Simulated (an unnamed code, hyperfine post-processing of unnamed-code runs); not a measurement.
## Muon sites in MnF2

Aim: the sites at which an implanted muon comes to rest in MnF2, and what a muon-spin experiment would see there. The muon is a hydrogen atom in the runs.

Program: the unnamed code. Level of theory: DFT, PBE+U, plane-wave PAW, PAW set soft_2, collinear spin, scalar-relativistic. Results are calculated unless marked as measured.

Most raw output is cut from this account.

### 1. The structure

It takes space group P4_2/mnm (No. 136, tetragonal). The conventional cell has a = 4.874 Å, b = 4.874 Å, c = 3.311 Å, α = 90.00°, β = 90.00°, γ = 90.00°. Nearest to Mn lie 6 F at 2.10 to 2.13 Å. Nearest to F lie 3 Mn at 2.10 to 2.13 Å. Farther neighbours and most contacts between anions are not listed.

The magnetic order is assumed, not searched for: a collinear antiferromagnetic pattern that fits the cell.

### 2. The host

The host is run first, to get the moments from which the muon runs start.

Input file input.yaml:

```yaml
crystal:
  lattice:
    - [0.0, 0.0, 6.6214]
    - [4.8738, -4.8738, -3.3107]
    - [4.8738, 4.8738, 3.3107]
  atoms:
    - { symbol: Mn, position: [0.0, 0.0, 0.5], spin: 5.0 }
    - { symbol: Mn, position: [0.5, 0.0, 0.5], spin: 5.0 }
    - { symbol: Mn, position: [0.0, 0.5, 0.0], spin: 5.0 }
    - { symbol: Mn, position: [0.5, 0.5, 0.0], spin: 5.0 }
    - { symbol: Mn, position: [0.0, 0.0, 0.0], spin: -5.0 }
    - { symbol: Mn, position: [0.5, 0.0, 0.0], spin: -5.0 }
    - { symbol: Mn, position: [0.0, 0.5, 0.5], spin: -5.0 }
    - { symbol: Mn, position: [0.5, 0.5, 0.5], spin: -5.0 }
    - { symbol: F, position: [0.15265, 0.3053, 0.5] }
    - { symbol: F, position: [0.65265, 0.3053, 0.5] }
    - { symbol: F, position: [0.15265, 0.8053, 0.0] }
    - { symbol: F, position: [0.65265, 0.8053, 0.0] }
    - { symbol: F, position: [0.65265, 0.0, 0.6947] }
    - { symbol: F, position: [0.15265, 0.0, 0.6947] }
    - { symbol: F, position: [0.65265, 0.5, 0.1947] }
    - { symbol: F, position: [0.15265, 0.5, 0.1947] }
    - { symbol: F, position: [0.84735, 0.6947, 0.5] }
    - { symbol: F, position: [0.34735, 0.6947, 0.5] }
    - { symbol: F, position: [0.84735, 0.1947, 0.0] }
    - { symbol: F, position: [0.34735, 0.1947, 0.0] }
    - { symbol: F, position: [0.84735, 0.0, 0.3053] }
    - { symbol: F, position: [0.34735, 0.0, 0.3053] }
    - { symbol: F, position: [0.84735, 0.5, 0.8053] }
    - { symbol: F, position: [0.34735, 0.5, 0.8053] }
magnetization:
  spin_polarized: true
kpoints:
  mp_grid: { grid: [2, 2, 2] }
scf:
  lower_state_search: "off"
  occupations: { method: fermi_dirac, width: 0.05 }
hamiltonian:
  xc: pbe
  hubbard: [{ species: Mn, l: d, u_eff: 4 }]
output:
  efg: { contact_densities: true, quadrupole_moments_barn: { Mn: 0.33 } }
  forces: true
```

The run is started by

```
dft run input.yaml --threads 4 --pin off --max-ram 8192MiB --backend cpu --events-out ev --progress --plain --runs-dir out
```

The job ended after 22 s (4 threads of Arm Neoverse N1, shared host; peak memory 1.5 GiB; 84 s of CPU time).

The magnetic ions carry 4.23 μB in their spheres.

The cell carries a net spin moment of 0.00 μB and an absolute one of 38.99 μB, so the moments cancel.

### 3. Start at (0.152, 0.002, 0.190), cell charge +1

The muon is put into a void, 1.81 Å from the nearest atom. The cell has one electron fewer, as for a bare positive muon.

input.yaml: that of step 2 with these lines changed.

```diff
@@ -6,10 +6,10 @@
   atoms:
-    - { symbol: Mn, position: [0.0, 0.0, 0.5], spin: 5.0 }
-    - { symbol: Mn, position: [0.5, 0.0, 0.5], spin: 5.0 }
-    - { symbol: Mn, position: [0.0, 0.5, 0.0], spin: 5.0 }
-    - { symbol: Mn, position: [0.5, 0.5, 0.0], spin: 5.0 }
-    - { symbol: Mn, position: [0.0, 0.0, 0.0], spin: -5.0 }
-    - { symbol: Mn, position: [0.5, 0.0, 0.0], spin: -5.0 }
-    - { symbol: Mn, position: [0.0, 0.5, 0.5], spin: -5.0 }
-    - { symbol: Mn, position: [0.5, 0.5, 0.5], spin: -5.0 }
+    - { symbol: Mn, position: [0.0, 0.0, 0.5], spin: 4.2 }
+    - { symbol: Mn, position: [0.5, 0.0, 0.5], spin: 4.2 }
+    - { symbol: Mn, position: [0.0, 0.5, 0.0], spin: 4.2 }
+    - { symbol: Mn, position: [0.5, 0.5, 0.0], spin: 4.2 }
+    - { symbol: Mn, position: [0.0, 0.0, 0.0], spin: -4.2 }
+    - { symbol: Mn, position: [0.5, 0.0, 0.0], spin: -4.2 }
+    - { symbol: Mn, position: [0.0, 0.5, 0.5], spin: -4.2 }
+    - { symbol: Mn, position: [0.5, 0.5, 0.5], spin: -4.2 }
     - { symbol: F, position: [0.15265, 0.3053, 0.5] }
@@ -30,4 +30,6 @@
     - { symbol: F, position: [0.34735, 0.5, 0.8053] }
+    - { symbol: H, position: [0.15179, 0.00205, 0.19003] }
 magnetization:
   spin_polarized: true
+total_charge: 1
 kpoints:
@@ -43 +45,5 @@
   forces: true
+# [... lines on directions and stored grids left out ...]
+relax:
+  f_tol: 0.03
+  max_steps: 35
```

The job ended after 7.4 min (4 threads; peak memory 1.8 GiB; 29 min of CPU time).

Step by step:

```csv
step,energy less that of the first step (eV),largest force component (eV/Å)
1,0.0000,1.1513
2,-0.4962,0.9617
3,-1.1418,0.7907
4,-1.2882,0.4817
5,-1.5337,0.9625
6,-1.8913,1.4624
7,-2.2796,0.8127
8,-2.5192,0.6703
9,-2.7163,0.4715
10,-2.8374,0.2478
11,-2.8958,0.0922
12,-2.9023,0.0251
13,-2.9023,0.0251
14,-2.9061,0.1362
15,-2.9096,0.0516
16,-2.9150,0.0113
17,-2.9148,0.0295
18,-2.9158,0.0130
```

The atoms that moved most (Å):

```csv
atom,dx,dy,dz,length
H25,0.702,-0.582,-0.662,1.127
F20,0.298,0.417,-0.119,0.526
Mn5,-0.376,0.232,-0.083,0.450
F12,-0.344,-0.129,-0.131,0.390
F21,0.060,-0.166,0.267,0.320
F24,-0.251,0.175,-0.001,0.306
Mn1,0.216,0.167,0.096,0.290
F19,-0.053,0.271,0.070,0.285
```

The relaxed structure:

```xyz
25
Lattice="0.0000 0.0000 6.6214 4.8738 -4.8738 -3.3107 4.8738 4.8738 3.3107" Properties=species:S:1:pos:R:3 pbc="T T T"
Mn    2.6533    2.6042    1.7513
Mn    2.4675    2.3439    5.0237
Mn    2.2914   -2.2944   -1.6224
Mn    2.2979   -2.4390    1.6481
Mn   -0.3761    0.2325   -0.0834
Mn   -0.0453    0.1333    3.2924
Mn    4.9057   -0.0822    0.0592
Mn    4.8528   -0.0477    3.3480
F     3.8312    0.8564    1.6858
F     3.7852    0.7410    5.0252
F     3.7436   -3.9200   -1.6281
F     3.5804   -4.0535    1.5247
F     3.5650    3.2975    6.5831
F     3.5742    3.3096    3.4878
F     3.4431   -1.6551    3.2918
F     3.4082   -1.5704    0.0433
F     5.9795   -0.8740    4.9885
F     5.8949   -1.0109    1.7415
F     0.8960   -0.6775    5.0359
F     1.2470   -0.5321    1.5363
F     1.5480    1.3223    6.8885
F     1.4459    1.6086    3.2991
F     6.1784    1.6260    6.6461
F     6.1106    1.6631    3.3095
H     1.6386    0.3345    0.9657
```

Nearest to the muon at the end: F 1.11 Å, F 1.21 Å, Mn 2.27 Å, F 2.37 Å, Mn 2.61 Å, F 2.67 Å. Contact field 0.064 T.

Local field by direction of the up moments, on the Cartesian axes of the input's lattice (dipolar tensor of the spin density, contact field, Lorentz field 0.000 T):

```csv
moments along,dipolar field (T),|B| (T),precession (MHz)
x,"-1.071, 0.166, -0.166",1.034,140.2
y,"0.166, 1.228, 0.046",1.303,176.6
z,"-0.166, 0.046, -0.156",0.195,26.5
```

The relaxation ends 117 meV an atom lower, with a largest force component of 0.013 eV/Å.

### 4. Start at (0.250, 0.500, 0.500), cell charge +1

The muon is put 1.34 Å from its nearest atom, a rough guess at a bonding site. The cell has one electron fewer, as for a bare positive muon.

input.yaml: that of step 3 with these lines changed.

```diff
@@ -30,3 +30,3 @@
     - { symbol: F, position: [0.34735, 0.5, 0.8053] }
-    - { symbol: H, position: [0.15179, 0.00205, 0.19003] }
+    - { symbol: H, position: [0.25, 0.5, 0.5] }
 magnetization:
```

Elapsed: 1.9 min, on 4 threads; peak memory 1.5 GiB.

The steps of the relaxation:

```csv
step,energy less that of the first step (eV),largest force component (eV/Å)
1,0.0000,4.3863
2,-1.0275,2.2748
3,-1.5439,1.4200
4,-1.6709,0.2525
5,-1.6815,0.0322
6,-1.6818,0.0663
7,-1.6838,0.0048
```

The run keeps the 8 symmetry operations that it works with, so distortions that break them were not tested.

The atoms that moved most (Å):

```csv
atom,dx,dy,dz,length
Mn7,0.000,0.000,-0.272,0.272
Mn8,0.000,0.000,0.272,0.272
F9,0.141,-0.141,0.000,0.199
F18,-0.141,0.141,0.000,0.199
F17,0.094,-0.094,0.000,0.133
F10,-0.094,0.094,0.000,0.133
Mn1,0.064,-0.064,0.000,0.090
Mn2,-0.064,0.064,0.000,0.090
```

Final coordinates:

```xyz
25
Lattice="0.0000 0.0000 6.6214 4.8738 -4.8738 -3.3107 4.8738 4.8738 3.3107" Properties=species:S:1:pos:R:3 pbc="T T T"
Mn    2.5007    2.3731    1.6553
Mn    2.3731    2.5007    4.9660
Mn    2.4033   -2.4705   -1.6553
Mn    2.4705   -2.4033    1.6554
Mn    0.0000    0.0000    0.0000
Mn    0.0000    0.0000    3.3107
Mn    4.8738    0.0000   -0.2724
Mn    4.8738    0.0000    3.5831
F     4.0654    0.8084    1.6553
F     3.8307    1.0431    4.9661
F     3.8679   -3.9551   -1.6553
F     3.9551   -3.8679    1.6553
F     3.3722    3.3722    6.6214
F     3.3722    3.3722    3.3107
F     3.4262   -1.4476    3.3468
F     3.4262   -1.4476   -0.0361
F     5.9169   -1.0431    4.9660
F     5.6822   -0.8084    1.6553
F     0.9187   -1.0059    4.9661
F     1.0059   -0.9187    1.6554
F     1.5016    1.5016    6.6214
F     1.5016    1.5016    3.3107
F     6.3214    1.4476    6.5853
F     6.3214    1.4476    3.3468
H     4.8738    0.0000    1.6553
```

Nearest to the muon at the end: F 1.14 Å, F 1.14 Å, Mn 1.93 Å, Mn 1.93 Å, F 2.66 Å, F 2.66 Å. Contact field 0.412 T.

Local field by direction of the up moments, on the Cartesian axes of the input's lattice (dipolar tensor of the spin density, contact field, Lorentz field 0.000 T):

```csv
moments along,dipolar field (T),|B| (T),precession (MHz)
x,"1.403, 0.042, 0.000",1.815,246.0
y,"0.042, 1.403, 0.000",1.815,246.0
z,"0.000, 0.000, -2.805",2.393,324.4
```

The relaxation ends 67 meV an atom lower, with a largest force component of 0.0048 eV/Å.

### 5. The sites together

```csv
start,cell charge,energy above the lowest of this charge (eV),nearest atoms (Å),contact field (T),"precession, moments along x, y, z (MHz)"
1,+1,0.00,"F 1.11, F 1.21",0.064,"140.2, 176.6, 26.5"
2,+1,1.32,"F 1.14, F 1.14",0.412,"246.0, 246.0, 324.4"
```

### 6. Results

```yaml
lowest_site_found: F 1.11, F 1.21 Å; precession 140.2, 176.6, 26.5 MHz for moments along x, y, z
```

**Reading.** The positive muon sits between two fluorines, the F–μ–F state. With the assumed pattern its spin would precess in zero field at 140, 177 or 26 MHz for moments along x, y or z. The field hangs on the pattern, which need not be the crystal's real order. Only a few starting points were tried, so a lower site may exist. The muon is held at rest: its zero-point motion, several tenths of an eV, can reorder sites and changes contact couplings. A charged cell sits in a uniform background, and the muon's images lie only 6.6 Å apart, which can shift site energies by tenths of an eV.

[Logs are printed without paths, hosts, clocks, repeated set-up lines and the standing remarks that a program may print on its own settings, such as how far it seeks lower states.]

[Hosts, paths, dates, database ids (printed as entryN), source tags and the programs' standing remarks are cut or masked in the printed files.]
